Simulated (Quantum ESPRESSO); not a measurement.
## Near-edge structure at the B K edge of BRh (P6_3/mmc)

What does one-electron theory with a core hole give for the B K edge of BRh (P6_3/mmc)?

Calculated with Quantum ESPRESSO 7.5; X-ray absorption near-edge structure, plane-wave PAW PBEsol, one-electron final states by a Lanczos continued fraction.

## (1) The structure

Symmetry: P6_3/mmc, No. 194, hexagonal system. The conventional cell has a = 3.377 Å, b = 3.377 Å, c = 4.096 Å, α = 90.00°, β = 90.00°, γ = 120.00°. Nearest to Rh lie 6 B at 2.20 Å. Nearest to B lie 2 B at 2.05 Å and 6 Rh at 2.20 Å. Farther neighbours are not listed.

## (2) Ground state of the crystal

The ground state comes first: it tells whether the system has a gap, which decides how the excited electron is treated.

The PAW data sets are made with ld1.x, with reconstruction data.

scf.in reads:

```
&control
   calculation='scf', prefix='x', pseudo_dir='../pp', outdir='tmp', tprnfor=.true.
/
&system
   ibrav=0, nat=4, ntyp=3, nbnd=24
   ecutwfc=56, ecutrho=400
   occupations='smearing', smearing='mv', degauss=0.015
/
&electrons
   conv_thr=4.0e-08, electron_maxstep=120
   mixing_beta=0.5
/
ATOMIC_SPECIES
Rh 1.0 Rh.pbesol-spn-kjpaw.UPF
B3 1.0 B.pbesol-n-kjpaw.UPF
B 1.0 B.pbesol-n-kjpaw.UPF
CELL_PARAMETERS angstrom
  3.37707028 0.00000000 0.00000000
  -1.68853514 2.92462865 0.00000000
  0.00000000 0.00000000 4.09568486
ATOMIC_POSITIONS crystal
Rh   0.33333333 0.66666667 0.25000000
Rh   0.66666667 0.33333333 0.75000000
B3   0.00000000 0.00000000 0.50000000
B    0.00000000 0.00000000 0.00000000
K_POINTS automatic
9 9 7 0 0 0
```

Started as:

```bash
> OMP_NUM_THREADS=1 mpirun --oversubscribe --bind-to none -np 4 pw.x -nk 4 -in scf.in > scf.out
```

What it wrote:

```text
     [... banner and references ...]
using ibrav=0 with symmetry is DISCOURAGED, use correct ibrav instead

     G-vector sticks info
     --------------------

     Using Slab Decomposition

     bravais-lattice index     =            0
     lattice parameter (alat)  =       6.3817  a.u.
     unit-cell volume          =     272.9820 (a.u.)^3
     number of atoms/cell      =            4
     number of atomic types    =            3
     number of electrons       =        40.00
     number of Kohn-Sham states=           24
     kinetic-energy cutoff     =      56.0000  Ry
     charge density cutoff     =     400.0000  Ry
     scf convergence threshold =      4.0E-08
     mixing beta               =       0.5000
     number of iterations used =            8  plain     mixing
     Exchange-correlation= SLA  PW   PSX  PSC
                           (   1   4  10   8   0   0   0)

     celldm(1)=   6.381738  celldm(2)=   0.000000  celldm(3)=   0.000000
     celldm(4)=   0.000000  celldm(5)=   0.000000  celldm(6)=   0.000000

     crystal axes: (cart. coord. in units of alat)
               a(1) = (   1.000000   0.000000   0.000000 )
               a(2) = (  -0.500000   0.866025   0.000000 )
               a(3) = (   0.000000   0.000000   1.212792 )

     reciprocal axes: (cart. coord. in units 2 pi/alat)
               b(1) = (  1.000000  0.577350 -0.000000 )
               b(2) = (  0.000000  1.154701  0.000000 )
               b(3) = (  0.000000 -0.000000  0.824543 )

     PseudoPot. #1 for Rh:     Pseudo is Projector augmented-wave + core cor, Zval = 17.0

     ../pp/B.pbesol-n-kjpaw.UPF
     Pseudo is Projector augmented-wave + core cor, Zval =  3.0
     Shape of augmentation charge: PSQ
     Using radial grid of 1059 points,  4 beta functions with:
                l(1) =   0
                l(2) =   0
                l(3) =   1
                l(4) =   1
     Q(r) pseudized with 0 coefficients

     ../pp/B.pbesol-n-kjpaw.UPF
     Pseudo is Projector augmented-wave + core cor, Zval =  3.0
     Shape of augmentation charge: PSQ
     Using radial grid of 1059 points,  4 beta functions with:
                l(1) =   0
                l(2) =   0
                l(3) =   1
                l(4) =   1
     Q(r) pseudized with 0 coefficients

     atomic species   valence    mass     pseudopotential
     Rh               17.00     1.00000     Rh( 1.00)
     B3                3.00     1.00000     B ( 1.00)
     B                 3.00     1.00000     B ( 1.00)

     12 Sym. Ops., with inversion, found

   Cartesian axes

     site n.     atom                  positions (alat units)
         1        Rh     tau(   1) = (  -0.0000000   0.5773503   0.3031981  )
         2        Rh     tau(   2) = (   0.5000000   0.2886751   0.9095942  )
         3        B3     tau(   3) = (   0.0000000   0.0000000   0.6063962  )
         4        B      tau(   4) = (   0.0000000   0.0000000   0.0000000  )

     number of k points=    69  Marzari-Vanderbilt smearing, width (Ry)=  0.0150
                       cart. coord. in units 2pi/alat
        k(    1) = (   0.0000000   0.0000000   0.0000000), wk =   0.0035273
        k(    2) = (   0.0000000   0.0000000   0.1177919), wk =   0.0070547
        k(    3) = (   0.0000000   0.0000000   0.2355839), wk =   0.0070547
        k(    4) = (   0.0000000   0.0000000   0.3533758), wk =   0.0070547
        k(    5) = (   0.0000000   0.1283001   0.0000000), wk =   0.0211640
[...]
k(   67) = (  -0.2222222   0.5132002  -0.1177919), wk =   0.0423280
        k(   68) = (  -0.2222222   0.5132002  -0.2355839), wk =   0.0423280
        k(   69) = (  -0.2222222   0.5132002  -0.3533758), wk =   0.0423280

     Dense  grid:    36895 G-vectors     FFT dimensions: (  45,  45,  50)

     Smooth grid:    15433 G-vectors     FFT dimensions: (  32,  32,  40)

     Initial potential from superposition of free atoms

[...]
estimated scf accuracy    <       0.00001413 Ry

     iteration #  6     ecut=    56.00 Ry     beta= 0.50
     Davidson diagonalization with overlap
     ethr =  3.53E-08,  avg # of iterations =  2.0

     total energy              =    -953.35310598 Ry
     estimated scf accuracy    <       0.00000074 Ry

     iteration #  7     ecut=    56.00 Ry     beta= 0.50
     Davidson diagonalization with overlap
     ethr =  1.84E-09,  avg # of iterations =  3.5

     End of self-consistent calculation

          k = 0.0000 0.0000 0.0000 (  1885 PWs)   bands (ev):

   -59.6082 -59.5468 -27.6491 -27.6491 -27.5360 -27.5360 -27.5315 -27.1731
     6.9232  11.3081  13.3075  13.3075  15.6032  15.6032  15.8212  16.0939
    16.0939  16.6492  16.6492  17.2109  19.4825  25.2096  25.2096  26.0806

          k = 0.0000 0.0000 0.1178 (  1927 PWs)   bands (ev):

   -59.6053 -59.5500 -27.6435 -27.6435 -27.5417 -27.5417 -27.5145 -27.1916
     7.0932  11.0255  13.2702  13.2702  15.3463  15.3463  15.7513  15.8817
[...]
k = 0.0000 0.0000 0.2356 (  1950 PWs)   bands (ev):

[...]
k = 0.0000 0.0000 0.3534 (  1974 PWs)   bands (ev):

[...]
k = 0.0000 0.1283 0.0000 (  1931 PWs)   bands (ev):

[...]
k = 0.3333 0.5774 0.1178 (  1923 PWs)   bands (ev):

[...]
k = 0.3333 0.5774 0.2356 (  1920 PWs)   bands (ev):

[...]
k = 0.3333 0.5774 0.3534 (  1917 PWs)   bands (ev):

[...]
k = 0.0000 0.1283-0.1178 (  1927 PWs)   bands (ev):

[...]
k = 0.0000 0.1283-0.2356 (  1944 PWs)   bands (ev):

[...]
k = 0.0000 0.1283-0.3534 (  1947 PWs)   bands (ev):

[...]
k = 0.0000 0.2566-0.1178 (  1930 PWs)   bands (ev):

[...]
k = 0.0000 0.2566-0.2356 (  1942 PWs)   bands (ev):

[...]
k = 0.0000 0.5132-0.1178 (  1934 PWs)   bands (ev):

[...]
k = 0.0000 0.5132-0.2356 (  1929 PWs)   bands (ev):

[...]
k = 0.0000 0.5132-0.3534 (  1924 PWs)   bands (ev):

[...]
k =-0.1111 0.3208-0.1178 (  1938 PWs)   bands (ev):

[...]
k =-0.1111 0.3208-0.2356 (  1937 PWs)   bands (ev):

[...]
k =-0.1111 0.3208-0.3534 (  1935 PWs)   bands (ev):

[...]
k =-0.1111 0.4491-0.1178 (  1930 PWs)   bands (ev):

[...]
k =-0.1111 0.4491-0.2356 (  1927 PWs)   bands (ev):

[...]
k =-0.1111 0.4491-0.3534 (  1923 PWs)   bands (ev):

[...]
k =-0.2222 0.5132-0.1178 (  1928 PWs)   bands (ev):

[...]
k =-0.2222 0.5132-0.2356 (  1921 PWs)   bands (ev):

[...]
k =-0.2222 0.5132-0.3534 (  1927 PWs)   bands (ev):

   -59.5754 -59.5723 -27.6954 -27.6842 -27.6473 -27.6070 -27.3022 -27.2850
     9.8359  10.3615  13.2218  13.5229  15.2132  15.2177  15.4469  16.1521
    17.0970  17.2236  17.3818  17.5309  20.6294  20.8780  21.8704  22.6819

     the Fermi energy is    19.5745 ev

!    total energy              =    -953.35310620 Ry
     total all-electron energy =    -19227.144355 Ry
     estimated scf accuracy    <       0.00000004 Ry
     smearing contrib. (-TS)   =      -0.00047548 Ry
     internal energy E=F+TS    =    -953.35263071 Ry

     The total energy is F=E-TS. E is the sum of the following terms:
     one-electron contribution =    -126.22868239 Ry
     hartree contribution      =      91.90899925 Ry
     xc contribution           =     -64.85921071 Ry
     ewald contribution        =    -360.59176771 Ry
     one-center paw contrib.   =    -493.58196916 Ry

     convergence has been achieved in   7 iterations

     Forces acting on atoms (cartesian axes, Ry/au):

     atom    1 type  1   force =     0.00000000    0.00000000   -0.00001238
     atom    2 type  1   force =     0.00000000    0.00000000    0.00001238
     atom    3 type  2   force =     0.00000000   -0.00000000    0.00000000
     atom    4 type  3   force =     0.00000000   -0.00000000    0.00000000

     Total force =     0.000018     Total SCF correction =     0.000112
     SCF correction compared to forces is large: reduce conv_thr to get better values

     XML data file, charge density, pseudopotentials, collected wavefunctions

=------------------------------------------------------------------------------=
   JOB DONE.
=------------------------------------------------------------------------------=
```

It took 8.9 s on 4 MPI ranks of Intel Xeon 6975P-C (Granite Rapids), shared host; peak memory 0.11 GiB; 35 s of CPU time.

Absorbing atoms carry a label of their own (element plus a letter or digit), as the spectrum program needs them as separate species.

The mesh shows no gap, so the system is treated as a metal and the core electron is put at the Fermi level (neutral cell).

## (3) Spectrum without a core hole, B atom 3

Without a hole the spectrum is the empty density of states of the right symmetry on the absorber, weighted by matrix elements. It needs only the small cell and serves as the baseline.

The absorber has 2 B at 2.05 Å and 6 Rh at 2.20 Å (distorted cubic, site symmetry -3m).

xspectra.in reads:

```
&input_xspectra
   calculation='xanes_dipole', edge='K'
   prefix='x', outdir='tmp', xiabs=2, xe0=19.5745
   xonly_plot=.false., x_save_file='xanes.sav'
   xniter=3000, xcheck_conv=20, xerror=0.005
   xcoordcrys=.false., xepsilon(1)=1, xepsilon(2)=0, xepsilon(3)=0
/
&plot
   xnepoint=413, xemin=-10, xemax=45, terminator=.true., cut_occ_states=.true.
   xgamma=0.4
/
&pseudos
   filecore='../B.wfc'
/
&cut_occ
   cut_desmooth=0.1, cut_stepl=0.05, cut_stepu=0.05, cut_ierror=1e-5
/
10 10 7 0 0 0
```

Started as:

```bash
> OMP_NUM_THREADS=1 mpirun --oversubscribe --bind-to none -np 4 xspectra.x -nk 4 -in xspectra.in > xspectra.out
```

What it wrote:

```text
     [... banner and references ...]
Reading input_file

     calculation: xanes_dipole

     xepsilon  [cartesian coordinates]:   1.000000   0.000000   0.000000

     xonly_plot: FALSE
        => complete calculation: Lanczos + spectrum plot

     filecore (core-wavefunction file): ../B.wfc

     main plot parameters:
        cut_occ_states: TRUE
        gamma_mode:  constant
        -> using xgamma [eV]:  0.40
        xemin [eV]: -10.00
        xemax [eV]:  45.00
        xnepoint:  413
        xe0 [eV]:  19.574500 (energy zero read in input file)

[...]
Results of STEP 1 successfully written in x_save_file
     x_save_file name:
     ->  xanes.sav
     x_save_file version:  2

     ... End STEP 1 ...

     ... Begin STEP 2 ...

     The spectrum is calculated using the following parameters:
        xe0 [eV]:   19.5745
        the occupied states are elimintate from the spectrum
        xemin [eV]: -10.00
        xemax [eV]:  45.00
        xnepoint:  413
        constant broadening parameter [eV]:    0.400
        Core level energy [eV]:  -188.0
         (from electron binding energy of neutral atoms in X-ray data booklet)

     Cross-section successfully written in xanes.dat

     ... End STEP 2 ...

                                END JOB XSpectra
```

The job ended after 68 s (4 MPI ranks; peak memory 0.11 GiB; 4.5 min of CPU time).

The B K spectrum, B atom 3, no core hole (energy from the energy zero of the input (xe0, at the border of filled and empty states); intensity scaled to a mean of 1 over the first 20 eV; the points at xe0, where the cut of filled states can leave a spike, are interpolated; polarised curves are means over the symmetry-equivalent atoms):

| E (eV) | isotropic | ε ⊥ c | ε ∥ c |
| --- | --- | --- | --- |
| -2.0 | 0.05 | 0.05 | 0.06 |
| -1.0 | 0.08 | 0.08 | 0.10 |
| 0.0 | 0.27 | 0.22 | 0.37 |
| 1.0 | 0.87 | 0.61 | 1.41 |
| 2.0 | 0.92 | 0.95 | 0.87 |
| 3.0 | 1.00 | 1.18 | 0.66 |
| 4.0 | 0.89 | 1.11 | 0.46 |
| 5.0 | 1.21 | 1.43 | 0.78 |
| 6.0 | 1.37 | 1.42 | 1.28 |
| 7.0 | 1.29 | 1.28 | 1.30 |
| 8.0 | 0.85 | 0.49 | 1.58 |
| 9.0 | 0.97 | 0.45 | 2.00 |
| 10.0 | 1.08 | 0.81 | 1.61 |
| 11.0 | 1.78 | 1.26 | 2.81 |
| 12.0 | 2.00 | 1.53 | 2.94 |
| 13.0 | 1.51 | 1.84 | 0.85 |
| 14.0 | 0.64 | 0.79 | 0.33 |
| 15.0 | 0.53 | 0.70 | 0.21 |
| 16.0 | 0.75 | 1.01 | 0.25 |
| 17.0 | 0.77 | 1.00 | 0.32 |
| 18.0 | 0.60 | 0.71 | 0.40 |
| 19.0 | 0.46 | 0.48 | 0.42 |
| 20.0 | 0.58 | 0.55 | 0.64 |
| 21.0 | 0.53 | 0.54 | 0.50 |
| 22.0 | 0.56 | 0.60 | 0.49 |
| 23.0 | 0.60 | 0.60 | 0.59 |
| 24.0 | 0.61 | 0.60 | 0.62 |
| 25.0 | 0.66 | 0.68 | 0.64 |
| 26.0 | 0.69 | 0.61 | 0.84 |
| 27.0 | 0.68 | 0.69 | 0.64 |
| 28.0 | 0.65 | 0.73 | 0.49 |
| 29.0 | 0.65 | 0.72 | 0.51 |
| 30.0 | 0.68 | 0.71 | 0.63 |
| 31.0 | 0.74 | 0.69 | 0.83 |
| 32.0 | 0.72 | 0.65 | 0.84 |

Main maxima below 24 eV (height): 1.1 eV (0.89), 2.5 eV (1.06), 5.6 eV (1.40), 9.5 eV (1.13), 11.8 eV (2.05) and 12.4 eV (2.06). A K edge sees empty p states on the absorber.

## (4) Another broadening

The final state's lifetime shortens with energy, so measured features broaden above the edge; the saved Lanczos coefficients are redrawn with a width that grows.

xspectra_plot.in reads:

```
&input_xspectra
   calculation='xanes_dipole', edge='K'
   prefix='x', outdir='tmp', xiabs=2, xe0=19.5745
   xonly_plot=.true., x_save_file='xanes.sav'
   xniter=3000, xcheck_conv=20, xerror=0.005
   xcoordcrys=.false., xepsilon(1)=1, xepsilon(2)=0, xepsilon(3)=0
/
&plot
   xnepoint=413, xemin=-10, xemax=45, terminator=.true., cut_occ_states=.true.
   gamma_mode='variable', gamma_energy(1)=4, gamma_energy(2)=25, gamma_value(1)=0.3, gamma_value(2)=2.5
/
&pseudos
   filecore='../B.wfc'
/
&cut_occ
   cut_desmooth=0.1, cut_stepl=0.05, cut_stepu=0.05, cut_ierror=1e-5
/
10 10 7 0 0 0
```

Started as:

```bash
> OMP_NUM_THREADS=1 xspectra.x -in xspectra_plot.in > xspectra_plot.out
```

What it wrote:

```text
     [... banner and references ...]
Reading input_file
     -------------------------------------------------------------------------

     calculation: xanes_dipole

     xonly_plot: TRUE
        => only the spectrum plot

     main plot parameters:
        cut_occ_states: TRUE
        gamma_mode:  variable
        -> first, constant up to point ( 4.00, 0.30) [eV]
        -> then, linear up to point (25.00, 2.50) [eV]
        -> finally, constant up to xemax
        xemin [eV]: -10.00
        xemax [eV]:  45.00
        xnepoint:  413
[...]
xemin [eV]: -10.00
        xemax [eV]:  45.00
        xnepoint:  413
        energy-dependent broadening parameter:
         -> first, constant up to point ( 4.00, 0.30) [eV]
         -> then, linear up to point (25.00, 2.50) [eV]
         -> finally, constant up to xemax
        Core level energy [eV]:  -188.0
         (from electron binding energy of neutral atoms in X-ray data booklet)

     Cross-section successfully written in xanes.dat

     -------------------------------------------------------------------------
                                END JOB XSpectra
     -------------------------------------------------------------------------
[key lines of the parts left out:]
Fermi level [eV]:  19.8189
```

Elapsed: 11 s, on 1 MPI rank; peak memory 0.08 GiB.

With a Lorentzian half width 0.3 eV up to 4 eV, rising linearly to 2.5 eV at 25 eV, the maxima are 1.1 eV (0.98), 2.5 eV (1.13), 3.3 eV (1.08), 5.6 eV (1.39) and 11.8 eV (1.59).

## (5) Supercell without a hole, the energy reference

The photon energy needs a difference of total energies, so the cell and mesh of the coming hole run are first run without a hole.

scf.in reads:

```
&control
   calculation='scf', prefix='x', pseudo_dir='../pp', outdir='tmp', tprnfor=.true.
/
&system
   ibrav=0, nat=12, ntyp=2, nbnd=74
   ecutwfc=56, ecutrho=400
   occupations='smearing', smearing='mv', degauss=0.015
/
&electrons
   conv_thr=1.2e-07, electron_maxstep=120
   mixing_beta=0.5
/
ATOMIC_SPECIES
Rh 1.0 Rh.pbesol-spn-kjpaw.UPF
B 1.0 B.pbesol-n-kjpaw.UPF
CELL_PARAMETERS angstrom
  3.37707028 0.00000000 4.09568486
  -1.68853514 2.92462865 4.09568486
  -1.68853514 -2.92462865 4.09568486
ATOMIC_POSITIONS crystal
Rh   0.08333333 0.41666667 0.75000000
Rh   0.41666667 0.75000000 0.08333333
Rh   0.75000000 0.08333333 0.41666667
Rh   0.58333333 0.25000000 0.91666667
Rh   0.91666667 0.58333333 0.25000000
Rh   0.25000000 0.91666667 0.58333333
B    0.16666667 0.16666667 0.16666667
B    0.50000000 0.50000000 0.50000000
B    0.83333333 0.83333333 0.83333333
B    0.00000000 0.00000000 0.00000000
B    0.33333333 0.33333333 0.33333333
B    0.66666667 0.66666667 0.66666667
K_POINTS automatic
6 6 6 0 0 0
```

Started as:

```bash
> OMP_NUM_THREADS=1 mpirun --oversubscribe --bind-to none -np 4 pw.x -nk 4 -in scf.in > scf.out
```

What it wrote:

```text
     [... banner and references ...]
[banner, memory and clock lines left out]
Found identity + (  0.3333  0.3333  0.3333) symmetry
     This is a supercell, fractional translations are disabled
     using ibrav=0 with symmetry is DISCOURAGED, use correct ibrav instead

     G-vector sticks info

     bravais-lattice index     =            0
     lattice parameter (alat)  =      10.0314  a.u.
     unit-cell volume          =     818.9459 (a.u.)^3
[...]
atom    3 type  1   force =     0.00001943   -0.00000868    0.00001080
[...]
atom   11 type  2   force =     0.00000000   -0.00000000    0.00000858
     atom   12 type  2   force =     0.00000000   -0.00000000   -0.00000858

     Total force =     0.000062     Total SCF correction =     0.000469
     SCF correction compared to forces is large: reduce conv_thr to get better values

     XML data file, charge density, pseudopotentials, collected wavefunctions
[key lines of the parts left out:]
!    total energy              =   -2860.05789347 Ry
the Fermi energy is    19.4878 ev
convergence has been achieved in   8 iterations
```

The job ended after 50 s (4 MPI ranks; peak memory 0.29 GiB; 3.3 min of CPU time).

Reference energy: -784795.858 eV with the cores included.

[end of part 1 of 5]

[Banner, clock and machine lines of the logs are left out without a mark of their own.]

[Logs are printed without paths, hosts, clocks, repeated set-up lines and the standing remarks that a program may print on its own settings, such as how far it seeks lower states.]

[Hosts, paths, dates, database ids (printed as entryN), source tags and the programs' standing remarks are cut or masked in the printed files.]

[Lists of maxima count a maximum above −3 eV only where it reaches 4 % of the highest in the window and stands out from its surroundings by 2 % of it (1.5 % where it reaches 55 %); shoulders and weaker maxima are passed over, and of the rest the first, up to two pre-edge ones and the few strongest are named.]
